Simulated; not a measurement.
# CsSnI3 (Pm-3m): following an unstable mode, part 3 of 3

Wanted: the energy along a soft mode of CsSnI3 (Pm-3m) and the structure at the end.

DFT PBEsol, scalar-relativistic, plane waves, PAW; PAW set soft_1.

So far. Step 5 (Energy along the mode, all amplitudes (two of the runs …): The lowest of the steps tried is the last one, at 0.6 Å, 5.17 meV/atom below the parent; the bottom of the well need not coincide with a step. Step 7 (The new phase in its own primitive cell): The largest force component left is 0.16 meV/Å and the pressure is 0.000 GPa, within the tolerances set. The cell now holds 45.33 Å³/atom. The relaxed cell has a = 8.537, c = 6.220 Å (conventional setting).

The database entry behind the starting cell lists a temperature of 500 K, so it need not match the best structure at ambient conditions.

In doubt: the program warns that the response may not be converged on this k-mesh, which bears on the force constants and all frequencies.

## 8. Modes of the new phase, k-mesh 4×4×6, occupations fixed

A relaxed structure may still be a saddle point, so its zone-centre modes are computed. The response to a homogeneous field gives the Born charges and the dielectric tensor.

input.yaml

```yaml
crystal:
  lattice:
    - [8.5366119383, 0.0, 0.0]
    - [0.0, 8.5366119383, 0.0]
    - [0.0, 0.0, 6.2201514219]
  atoms:
    - { symbol: Cs, position: [0.5, 0.0, 0.0] }
    - { symbol: Cs, position: [0.0, 0.5, 0.0] }
    - { symbol: Sn, position: [0.0, 0.0, 0.5] }
    - { symbol: Sn, position: [0.5, 0.5, 0.5] }
    - { symbol: I, position: [0.0, 0.0, 0.0] }
    - { symbol: I, position: [0.5, 0.5, 0.0] }
    - { symbol: I, position: [0.3054310429, 0.1945689571, 0.5] }
    - { symbol: I, position: [0.6945689571, 0.8054310429, 0.5] }
    - { symbol: I, position: [0.8054310429, 0.3054310429, 0.5] }
    - { symbol: I, position: [0.1945689571, 0.6945689571, 0.5] }
kpoints:
  mp_grid: { grid: [4, 4, 6] }
hamiltonian:
  xc: pbesol
  pseudopotentials: { kind: paw, paw: { folder: soft_1 }, xc_functional: pbe }
scf:
  occupations: { method: fixed }
output:
  eigenvalues: true
phonons:
  method: dfpt
  dielectric: true
  rigid_motions: translations
```

The run is started by

```sh
$ dft run input.yaml --threads 4 --pin off --max-ram 10240MiB --backend cpu --events-out ev --progress --plain --runs-dir out
```

Numbers of over 12 decimals in the logs are rounded to 6 here.

The log of the run:

```text
[...]
Crystal: 10 atoms, lattice volume = 453.286 Å³
Basis set: ecut = 420 eV, 8869 PW (Γ), exchange–correlation on 120×120×90 points (8 copies of the dense FFT grid, shifted against one another)
Bands: 89, of which v1, the nominal top of the filled ones, is band 74 counted from 1 (73 counted from 0)
Symmetry: 16 space group operations
k-points: 52 of 96 (irreducible under 1 space group operation, time reversal used)
[...]
SCF iter   1: F=—  HF=-67678.382580 eV  |F-HF|=—  |Δ(HF+E_count)|=         —  Δρ=2.61e-2  dr2=7.29e0  ethr=3.10e-3  ⟨swp⟩=5.0  Hψ=14700  notcnv=0  defer=606
[...]
SCF iter  12: F=-67675.219730 eV  HF=-67675.219730 eV  |F-HF|=4.37e-11  |Δ(HF+E_count)|=  4.22e-10  Δρ=6.72e-8  dr2=3.53e-11  ethr=1.00e-12  ⟨swp⟩=21.3  Hψ=38999  notcnv=0
SCF 1 converged in 12 iterations: F = -67675.219730 eV  dr2 = 3.53e-11
[...]
Bands: 75, of which v1, the nominal top of the filled ones, is band 74 counted from 1 (73 counted from 0)
k-points: 50 of 640
[...]
Eigensolver: Dense (50 Hₖ)
SCF iter   1: F=—  HF=-67674.834972 eV  |F-HF|=—  |Δ(HF+E_count)|=         —  Δρ=4.04e-4  dr2=4.10e-4  ethr=1.00e-1
[...]
SCF iter   5: F=-67674.834700 eV  HF=-67674.834700 eV  |F-HF|=2.92e-8  |Δ(HF+E_count)|=   5.35e-7  Δρ=1.51e-6  dr2=2.10e-8  ethr=3.27e-10
SCF 1 converged in 5 iterations: F = -67674.834700 eV  dr2 = 2.10e-8
[...]
WARN: field response: inside a basis, on 8×8×10 points, no mesh in reach settles it: take ε∞, Z* and everything formed from them with what they may err, as stated (eps_inf_uncertainty, zstar_uncertainty_e), and compare with field_mesh: kpoints on a denser kpoints.mp_grid
WARN: field response: ε∞ stands inside a basis, on 8×8×10 points; the force constants stand on the 4×4×6 k-mesh, whose period is 7.78 times the interband length at k = (0.0000, 0.0000, -0.5000), direct gap 0.284 eV, under 14: take them and everything formed from them as unconverged, and compare with a denser kpoints.mp_grid
SCF converged after 12 iterations
Free energy (F): -67675.219730 eV
[...]
Internal energy: -67675.219730 eV  (E = F + TS)
E sigma→0 (E₀):  -67675.219730 eV
Fermi energy:    5.658303 eV
[...]
--- Band table (eV; the first three rows and the last of 52) ---
  k-point 0: bands = [... 70 lower, 3.5969, 3.5969, 3.7286, 4.9087, 6.6253, 6.6253, 8.0026, 8.7417, ... 11 higher]
  k-point 1: bands = [... 70 lower, 3.5768, 3.5768, 3.8183, 4.9497, 6.5325, 6.5325, 8.2809, 8.7202, ... 11 higher]
  k-point 2: bands = [... 70 lower, 3.7368, 3.7368, 3.9932, 5.1291, 6.3253, 6.3253, 7.1901, 7.6743, ... 11 higher]
  k-point 51: bands = [... 70 lower, 3.8225, 3.8225, 4.8024, 4.8024, 6.4062, 6.4062, 6.5853, 6.5853, ... 11 higher]
--- Phonons (Γ-DFPT): 8 representative perturbations + reference, on 52 of 96 k-points (Σ response iterations 31) ---
  k mesh reduced under 1 symmetry operation, with k and −k counted as one. Each operation leaves every solved perturbation unchanged. A smaller set is not considered because the run solves the response to a homogeneous field
  ASR residual: 1.768e-4 → 0.000e0 eV/Å²; symmetrization residual: 6.087e-5 eV/Å²
  ASR residual per site (eV/Å²): 1.77e-4 1.77e-4 8.30e-5 8.30e-5 2.56e-5 2.56e-5 7.99e-5 7.99e-5 7.99e-5 7.99e-5
  Γ frequencies (cm⁻¹): -8.75 -8.75 0.00 0.00 0.00 13.61 21.91 21.91 29.73 29.73 33.21 33.81 34.78 34.78 34.78 41.69 41.69 46.61 46.61 50.94 53.46 54.06 55.74 57.49 63.88 63.88 102.89 109.29 109.29 112.68
  ε∞ (high-frequency dielectric tensor):
        7.826789     0.000000    -0.000000
        0.000000     7.826789    -0.000000
       -0.000000    -0.000000     8.615651
  softest optical mode at Γ: -8.75 cm⁻¹; the repairs (sum rule, projections) moved no ω² at Γ by more than (2.17 cm⁻¹)²
  Born effective charges Z* (e; rows j = field, columns β = displacement):
    site 0:
         1.30205   -0.16133    0.00000
        -0.16133    1.30205    0.00000
        -0.00000    0.00000    1.39123
    site 1:
         1.30205    0.16133    0.00000
         0.16133    1.30205    0.00000
        -0.00000    0.00000    1.39123
    site 2:
         5.27854   -0.99966   -0.00000
         0.99966    5.27854   -0.00000
        -0.00000   -0.00000    5.57729
    site 3:
         5.27854    0.99966   -0.00000
        -0.99966    5.27854   -0.00000
         0.00000   -0.00000    5.57729
    site 4:
        -0.76418    0.03903    0.00000
        -0.03903   -0.76418    0.00000
        -0.00000    0.00000   -5.47245
    site 5:
        -0.76418   -0.03903    0.00000
         0.03903   -0.76418    0.00000
         0.00000    0.00000   -5.47245
    site 6:
        -2.90820   -2.20767    0.00000
        -2.20767   -2.90820    0.00000
         0.00000    0.00000   -0.74804
    site 7:
        -2.90820   -2.20767    0.00000
        -2.20767   -2.90820    0.00000
         0.00000    0.00000   -0.74804
    site 8:
        -2.90820    2.20767    0.00000
         2.20767   -2.90820    0.00000
        -0.00000    0.00000   -0.74804
    site 9:
        -2.90820    2.20767    0.00000
         2.20767   -2.90820    0.00000
        -0.00000    0.00000   -0.74804
  Z* charge neutrality: 3.128e-1 e pre-enforcement
  solved inside a basis spanned on kpoints, on 8×8×10 k-points, which do not settle them: ε∞ is read to err by 7.1e0, Z* by 5.2e0 e (field_mesh: kpoints solves on kpoints); Z* is corrected for what the basis lacks
  optical modes at Γ without the LO–TO term, one row a degenerate level:
      ω (cm⁻¹)  modes    IR ((D/Å)²/amu)
         -8.75      2             0.7034
         13.61      1             0.0000
         21.91      2             0.1471
         29.73      2             0.2751
         33.21      1             1.4385
         33.81      1             0.0000
         34.78      1             0.0000
[...]
optical modes at Γ + LO–TO along q̂ = [1.0000, 0.0000, 0.0000]:
      ω (cm⁻¹)  modes    IR ((D/Å)²/amu)
[...]
optical modes at Γ + LO–TO along q̂ = [0.0000, 1.0000, 0.0000]:
      ω (cm⁻¹)  modes    IR ((D/Å)²/amu)
[...]
optical modes at Γ + LO–TO along q̂ = [0.0000, 0.0000, 1.0000]:
      ω (cm⁻¹)  modes    IR ((D/Å)²/amu)
[...]
34.78      2             1.9241
         41.69      2             0.0000
         46.61      2             3.6956
         53.24      1             0.0031
         53.46      1             0.0000
         55.74      1             0.0000
         57.49      1             0.0000
         63.88      2            35.9561
        102.89      1             0.0000
        109.29      2             0.7456
        112.68      1             0.0000
        125.45      1            24.0395
```

Wall time 19 min (4 threads of Arm Neoverse V2, shared host); peak memory 7 GiB.

Numbers from this step:

```
sum-rule residual before enforcement                    : 1.77e-4 eV/Å²
miss of the charge sum rule                             : 0.3128 e
estimated error of the dielectric tensor                : 7.146
estimated error of the Born charges                     : 5.243 e
point group                                             : 4/mmm
highest optical mode at the zone centre (no LO-TO term) : 112.7 cm⁻¹
lowest optical zone-centre mode                         : -8.75 cm⁻¹
mean high-frequency dielectric constant                 : 8.090
largest Born charge (third of the trace)                : 5.378 e
top of the zone-centre spectrum with the field          : 131.0 cm⁻¹
```

Without the LO-TO term. Patterns of degenerate modes are one choice out of their space. The modes at Γ (shares of kinetic energy by element, %) (negative means imaginary):

```csv
mode,frequency (cm⁻¹),symmetry,Cs %,Sn %,I %
1,-8.8,Eu,85,1,13
2,-8.8,Eu,85,1,13
3,0.0,acoustic,21,19,60
4,0.0,acoustic,21,19,60
5,0.0,acoustic,21,19,60
6,13.6,B1u,43,0,57
7,21.9,Eu,23,6,71
8,21.9,Eu,23,6,71
9,29.7,Eu,12,0,88
10,29.7,Eu,12,0,88
11,33.2,A2u,20,50,30
12,33.8,A1g,0,0,100
13,34.8,not assigned,0,47,53
14,34.8,not assigned,11,37,51
15,34.8,not assigned,11,37,51
16,41.7,Eg,0,0,100
17,41.7,Eg,0,0,100
18,46.6,Eu,47,6,47
19,46.6,Eu,47,6,47
20,50.9,A2u,37,20,43
21,53.5,B2g,0,0,100
22,54.1,A2u,22,11,67
23,55.7,B1u,57,0,43
24,57.5,A1u,0,53,47
25,63.9,Eu,0,34,65
26,63.9,Eu,0,34,65
27,102.9,B1g,0,0,100
28,109.3,Eu,1,96,3
29,109.3,Eu,1,96,3
30,112.7,A2g,0,0,100
```

Displacements in mode 6 (13.6 cm⁻¹), the largest set to 1:
```
Cs1  0.00  0.00  1.00
Cs2  0.00  0.00 -1.00
Sn3  0.00  0.00  0.00
Sn4  0.00  0.00  0.00
I5   0.00  0.00  0.00
I6   0.00  0.00  0.00
I7   0.00  0.00  0.84
I8   0.00  0.00  0.84
I9   0.00  0.00 -0.84
I10  0.00  0.00 -0.84
```

Displacements in mode 25 (63.9 cm⁻¹), the largest set to 1:
```
Cs1  0.03 -0.01  0.00
Cs2 -0.03  0.00  0.00
Sn3  0.16  1.00  0.00
Sn4 -0.56  0.85  0.00
I5   0.00  0.18  0.00
I6  -0.08  0.17  0.00
I7  -0.66 -0.35  0.00
I8  -0.66 -0.35  0.00
I9   0.88 -0.68  0.00
I10  0.88 -0.68  0.00
```

High-frequency dielectric tensor, which the program warns is not settled by the k meshes in reach. Tensor:

```csv
,x,y,z
x,7.827,0,0
y,0,7.827,0
z,0,0,8.616
```

Optical modes at the zone centre, without and with the macroscopic field of the longitudinal modes; each column is sorted by frequency, so a row need not hold one and the same mode. Modes with and without the field, by row:

```csv
rank among optical modes,no field (cm⁻¹),"q along (1, 0, 0) (cm⁻¹)","q along (0, 0, 1) (cm⁻¹)"
1,-8.8,-8.8,-8.8
2,-8.8,-5.7,-8.8
3,13.6,13.6,13.6
4,21.9,21.9,21.9
5,21.9,22.1,21.9
6,29.7,29.7,29.7
7,29.7,29.9,29.7
8,33.2,33.2,33.8
9,33.8,33.8,34.5
10,34.8,34.8,34.8
11,34.8,34.8,34.8
12,34.8,36.2,34.8
13,41.7,41.7,41.7
14,41.7,41.7,41.7
15,46.6,46.6,46.6
16,46.6,48.4,46.6
17,50.9,50.9,53.2
18,53.5,53.5,53.5
19,54.1,54.1,55.7
20,55.7,55.7,57.5
21,57.5,57.5,63.9
22,63.9,63.9,63.9
23,63.9,102.9,102.9
24,102.9,107.7,109.3
25,109.3,109.3,109.3
26,109.3,112.7,112.7
27,112.7,131,125.5
```

Born charge (rows field, columns displacement) (e), principal values of the symmetric part by kind of site:

```csv
atom,atoms with these values,low,middle,high,mean
Cs1,2,1.14,1.39,1.46,1.33
Sn3,2,5.28,5.28,5.58,5.38
I5,2,-5.47,-0.76,-0.76,-2.33
I7,4,-5.12,-0.75,-0.70,-2.19
```

In full for Cs1:

```
 1.30 -0.16  0.00
-0.16  1.30  0.00
 0.00  0.00  1.39
```

Transverse modes; imaginary modes are left out. Infrared lines, with heights relative to the strongest:

```csv
position (cm⁻¹),lines merged,relative intensity
14,1,0.0
22,1,0.4
30,1,0.8
33,1,4.0
34,1,0.0
35,2,5.4
42,1,0.0
47,1,10
51,1,46
54,2,17
56,1,0.0
58,1,0.0
64,1,100
103,1,0.0
109,1,2.1
113,1,0.0
```

Before it was imposed, the acoustic sum rule was missed by 1.8e-4 eV/Å² and the charge sum rule by 0.31 e. The charge miss is large and points to the mesh or the basis. The lowest optical mode is slightly imaginary, 8.8i cm⁻¹, too near zero to call.

The log warns of the k mesh: “the force constants stand on the 4×4×6 k-mesh, whose period is 7.78 times the interband length at k = (0.0000, 0.0000, -0.5000), direct gap 0.284 eV, under 14: take them and everything formed from them as unconverged”.

## 9. Results

```json
{
 "unstable mode of the parent": "q = (0, -0.5, -0.5), 20i cm⁻¹",
 "depth at the lowest point sampled": "5.17 meV/atom",
 "largest atomic shift at that point": "0.6 Å",
 "space group reached (within 0.01 Å)": "P4/mbm",
 "energy gained over the parent (first relaxation, on the mesh of the frozen mode)": "8.00 meV/atom",
 "volume per atom, phase reached": "45.3 Å³",
 "gap on the k-mesh, phase reached": "0.284 eV",
 "lowest optical zone-centre mode, phase reached": "-8.8 cm⁻¹",
 "highest optical mode at the zone centre (no LO-TO term), phase reached": "113 cm⁻¹"
}
```

In words: Along this mode the structure falls into P4/mbm, 8.00 meV/atom below the parent. At the parent's cell the well is 5.175 meV/atom deep on the steps tried, with its lowest point at a shift of 0.6 Å. That is the last step tried, so the steps alone don't bracket the bottom of the well. Relaxing atoms and cell changes the gain by +2.82 meV/atom against the lowest step (energies at zero smearing). The lowest mode at the zone centre of the new cell, 8.8i cm⁻¹, is too near zero to call. Of the 3 patterns followed to their end from this parent, this one reaches the lowest energy. Another end point lies within 1 meV/atom; how such a difference moves with mesh and cutoff was not tested. Each path keeps the symmetry of its pattern, so a lower phase may lie along a pattern not tried. With the field response the log warns that the k mesh is coarse for the force constants too, so the frequencies may not be converged. In at least one run the field response is not settled by the k meshes in reach, so its dielectric tensor, Born charges and longitudinal modes are rough. The program warns that the k mesh may not settle the response. An optical mode within 15 cm⁻¹ of zero is at the mercy of small errors in the force constants, and even its sign is uncertain. Spin-orbit coupling is left out, which can matter for the heavy elements here. The PAW files were made for PBE and serve the other functionals too.

[Logs are printed without paths, hosts, clocks, repeated set-up lines and the standing remarks that a program may print on its own settings, such as how far it seeks lower states.]

[Hosts, paths, dates, database ids (printed as entryN), source tags and the programs' standing remarks are cut or masked in the printed files.]
